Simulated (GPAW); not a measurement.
# Optical spectrum of NaScSe2, level by level, part 2 of 2

Settings are changed, step by step, from a base run on NaScSe2.

GPAW 26.7.0; DFT, LDA, plane-wave PAW (GPAW data sets), scalar-relativistic, RPA, optical limit.

So far, electronic dielectric constant ε∞, mean over x, y and z (by symmetry where fewer were run): step 4 (dielectric function, RPA) 6.82.

**8. Local-field cutoff, 20 eV**

Local fields come from the short-wavelength part of the response; the cutoff sets how many plane waves describe it.

Contents of df.py:

```python
from gpaw.response.df import DielectricFunction

df = DielectricFunction('full.gpw', frequencies={'type': 'nonlinear', 'domega0': 0.03, 'omega2': 8},
                        ecut=20,
                        eta=0.1,
                        nbands=59,
                        txt='df.txt')
for direction in ['z']:
    df.get_dielectric_function(xc='RPA', direction=direction, filename=f'df_{direction}.csv')
```

Started as:

```bash
$ OMP_NUM_THREADS=1 python df.py
```

The log of the run:

```text
Using integrator: PointIntegrator
NonLinearFrequencyDescriptor(from 0.000 to 80.325 eV, 520 points)
Nonperiodic BCs:  [False False False]
Using integrator: PointIntegrator
NonLinearFrequencyDescriptor(from 0.000 to 80.325 eV, 520 points)
Nonperiodic BCs:  [False False False]

Calculating chi0 body with:
    Ground state adapter containing:
    Number of spins: 1
    Number of kpoints: 1000
    Number of irreducible kpoints: 116
    Number of completely occupied states: 15
    Number of partially occupied states: 15

    Linear response parametrization:
    q_c: [0.0, 0.0, 0.0]
[...]
Calculating chi0 optical extensions with:
    Ground state adapter containing:
    Number of spins: 1
    Number of kpoints: 1000
    Number of irreducible kpoints: 116
    Number of completely occupied states: 15
    Number of partially occupied states: 15

    Linear response parametrization:
    Number of frequency points: 520
    Planewave cutoff: 20.0
    Number of bands: 59
    Number of planewaves: 23
    Broadening (eta): 0.1
Integrating chi0 head and wings.

Symmetries of q_c:
    Direct symmetries (Uq -> q): 12
    Indirect symmetries (TUq -> q): 0
In total 12 allowed symmetries.

116 groups of equivalent kpoints. 88.4% reduction.

Integral kind: spectral function wings
```

Run time: 2.9 min. Hardware: 1 thread of Arm Neoverse V1, shared host; peak memory 0.36 GiB.

Numbers from this step:

| Quantity | Value |
| --- | --- |
| main peak of Im epsilon, E along z | 7.253 eV |
| centre of weight of the main loss peak, E along z | 17.53 eV |
| electronic dielectric constant ε∞ along z | 5.002 |

The local-field cutoff is low, so local fields may not be converged.

The Im ε has structure finer than the step of the table below, so its rows give means over 0.5 eV, whole bins alone (the curve runs from 0 to 27.1 eV). Peaks (eV: height): base run 5.61: 6.58, 7.27: 7.59; local-field cutoff, 20 eV 2.78: 2.89, 5.61: 7.06, 7.27: 7.41.

The runs together. Im ε against photon energy; means over each step:

```csv
photon energy (eV),base run,"local-field cutoff, 20 eV"
0.5,0.0187,0.0189
1.0,0.0435,0.0442
1.5,0.0916,0.0929
2.0,0.320,0.326
2.5,2.11,2.15
3.0,2.36,2.34
3.5,2.36,2.33
4.0,3.22,3.33
4.5,3.46,3.51
5.0,3.72,3.92
5.5,5.32,5.70
6.0,5.29,5.47
6.5,4.97,5.11
7.0,6.10,6.20
7.5,6.21,5.76
8.0,3.44,3.16
8.5,2.43,2.35
9.0,2.09,2.09
9.5,1.66,1.69
10.0,1.95,2.01
10.5,1.95,1.99
11.0,1.68,1.71
11.5,1.78,1.81
12.0,1.72,1.75
12.5,1.56,1.58
13.0,1.33,1.33
13.5,1.21,1.23
14.0,1.16,1.17
14.5,1.04,1.05
15.0,0.812,0.819
15.5,0.732,0.741
16.0,0.684,0.695
16.5,0.596,0.604
17.0,0.584,0.601
17.5,0.589,0.618
18.0,0.560,0.597
18.5,0.454,0.494
19.0,0.425,0.453
19.5,0.410,0.425
20.0,0.372,0.369
20.5,0.341,0.336
21.0,0.314,0.304
21.5,0.289,0.294
22.0,0.266,0.266
22.5,0.255,0.255
23.0,0.258,0.272
23.5,0.239,0.253
24.0,0.236,0.252
24.5,0.222,0.241
25.0,0.215,0.234
25.5,0.225,0.245
26.0,0.218,0.248
26.5,0.210,0.245
```

ε∞ along z goes from 4.95 to 5.00 and the main peak along z goes from 7.29 to 7.25 eV, at about the same cost with the bands' step included (this step alone took 2.9 min, against 3.1 min). The two runs hold different numbers of directions, so their times don't compare closely.

**9. ALDA kernel**

The adiabatic LDA kernel adds short-range exchange and correlation to the response; in crystals it binds no excitons.

This step: DFT, LDA, plane-wave PAW (GPAW data sets), scalar-relativistic, linear-response TDDFT with the ALDA kernel, optical limit (GPAW 26.7.0).

Contents of df.py:

```python
from gpaw.response.df import DielectricFunction

df = DielectricFunction('full.gpw', frequencies={'type': 'nonlinear', 'domega0': 0.03, 'omega2': 8},
                        ecut=80,
                        eta=0.1,
                        nbands=59,
                        txt='df.txt')
for direction in ['x']:
    df.get_dielectric_function(xc='ALDA', direction=direction, filename=f'df_{direction}.csv')
```

Started as:

```bash
$ OMP_NUM_THREADS=1 python df.py
```

The log of the run:

```text
Using integrator: PointIntegrator
NonLinearFrequencyDescriptor(from 0.000 to 80.325 eV, 520 points)
Nonperiodic BCs:  [False False False]
Using integrator: PointIntegrator
NonLinearFrequencyDescriptor(from 0.000 to 80.325 eV, 520 points)
Nonperiodic BCs:  [False False False]

Calculating chi0 body with:
    Ground state adapter containing:
    Number of spins: 1
    Number of kpoints: 1000
    Number of irreducible kpoints: 116
    Number of completely occupied states: 15
    Number of partially occupied states: 15

    Linear response parametrization:
    q_c: [0.0, 0.0, 0.0]
[...]
Calculating chi0 optical extensions with:
    Ground state adapter containing:
    Number of spins: 1
    Number of kpoints: 1000
    Number of irreducible kpoints: 116
    Number of completely occupied states: 15
    Number of partially occupied states: 15

    Linear response parametrization:
    Number of frequency points: 520
    Planewave cutoff: 80.0
    Number of bands: 59
    Number of planewaves: 143
    Broadening (eta): 0.1
Integrating chi0 head and wings.

Symmetries of q_c:
    Direct symmetries (Uq -> q): 12
    Indirect symmetries (TUq -> q): 0
In total 12 allowed symmetries.

116 groups of equivalent kpoints. 88.4% reduction.

Integral kind: spectral function wings
```

Elapsed: 3.1 min, on 1 thread; peak memory 1.5 GiB.

Numbers from this step:

| Item | Value |
| --- | --- |
| electronic dielectric constant ε∞ along x | 8.217 |
| main peak of Im epsilon, first axis | 2.506 eV |
| centre of weight of the strongest loss peak in the window | 16.39 eV |

The runs together. Table of Im ε by photon energy; read off at these points:

```csv
photon energy (eV),base run,ALDA kernel
0.00,0,0
0.50,0.0662,0.0709
1.00,0.174,0.186
1.50,0.522,0.560
2.00,4.59,4.96
2.50,10.6,11.2
3.00,7.13,7.16
3.50,4.90,5.30
4.00,7.33,8.48
4.16,7.65,8.90
4.20,7.65,8.88
4.50,7.28,8.36
5.00,6.39,7.10
5.50,5.57,5.85
6.00,4.28,4.33
6.50,3.26,3.57
7.00,4.04,4.51
7.15,4.55,4.90
7.50,3.54,3.71
8.00,3.40,3.54
8.50,3.44,3.54
9.00,2.59,2.65
9.50,2.12,2.20
10.00,2.21,2.34
10.50,2.21,2.27
11.00,2.00,2.01
11.50,1.82,1.79
12.00,1.49,1.43
12.50,1.30,1.20
13.00,1.11,1.00
13.50,0.900,0.835
14.00,0.732,0.696
14.50,0.804,0.798
15.00,0.628,0.589
15.50,0.518,0.508
16.00,0.518,0.524
16.50,0.483,0.461
17.00,0.419,0.406
17.50,0.361,0.353
18.00,0.349,0.331
18.50,0.289,0.286
19.00,0.339,0.349
19.50,0.395,0.386
20.00,0.361,0.318
20.50,0.275,0.253
21.00,0.268,0.245
21.50,0.261,0.243
22.00,0.260,0.242
22.50,0.238,0.226
23.00,0.238,0.223
23.50,0.209,0.194
24.00,0.205,0.198
24.50,0.212,0.199
25.00,0.201,0.188
25.50,0.186,0.174
26.00,0.171,0.169
26.50,0.198,0.198
27.00,0.208,0.206
```

ε∞ along x goes from 7.76 to 8.22, the main peak goes from 2.52 to 2.51 eV and the centre of weight of the strongest loss peak goes from 16.3 to 16.4 eV, at about the same cost with the bands' step included (this step alone took 3.1 min, against 3.1 min). The two runs hold different numbers of directions, so their times don't compare closely.

**10. Runs side by side**

Missteps, static runs and runs along another axis are left out of this table.

Times include the step that made the bands; memory is that of the last step alone.

Times are for 1 thread of Arm Neoverse V1, shared host. Results by setting:

```csv
no.,run,electronic dielectric constant ε∞ along x,"main peak of Im epsilon, first axis (eV)",time,memory (GiB)
1,"dielectric function, RPA",7.758,2.521,20 min,0.8
2,"long-range kernel, α = 0.2 with scissors of 1 eV",6.925,3.468,20 min,0.81
3,fewer bands,7.689,2.526,18 min,0.8
4,ALDA kernel,8.217,2.506,20 min,1.5
```

**11. Results**

* electronic dielectric constant ε∞, mean over x, y and z (by symmetry where fewer were run) (RPA): 6.82
* main peak of Im epsilon, first axis: 2.52 eV
* centre of weight of the strongest loss peak in the window, first axis: 16.3 eV

**Reading.** ε∞, missteps apart, moves most in “long-range kernel, α = 0.2 with scissors of 1 eV, E ∥ x” (-11 %), “ALDA kernel, E ∥ x” (+6 %) and “local-field cutoff, 20 eV, E ∥ z” (+1 %). It changes by under 1 % in “fewer bands, E ∥ x”. On the mesh the gap is 1.15 eV and the least direct gap 1.82 eV, so on this mesh the band edges lie at different points. Across the runs of step 10 the electronic dielectric constant ε∞ along x runs from 6.93 (long-range kernel, α = 0.2 with scissors of 1 eV) to 8.22 (ALDA kernel). In the base spectrum excitons and phonon-assisted transitions are missing; LDA gaps are as a rule too small, which pulls the onset down and ε∞ up. Long-range and bootstrap kernels model the attraction of electron and hole only roughly. The sum runs over mesh points, so small or evenly spaced maxima can still be ripples of the mesh. The curves end at 27 eV, about where the summed bands run out. In this version of GPAW the matrix elements of the optical limit are incomplete, which can lower ε − 1 by up to a tenth where first-row anions or d states rule, and shift it by more in d metals.

[Machine, clock and banner lines and Python warnings are left out of the logs.]

[Logs are printed without paths, hosts, clocks, repeated set-up lines and the standing remarks that a program may print on its own settings, such as how far it seeks lower states.]

[Hosts, paths, dates, database ids (printed as entryN), source tags and the programs' standing remarks are cut or masked in the printed files.]
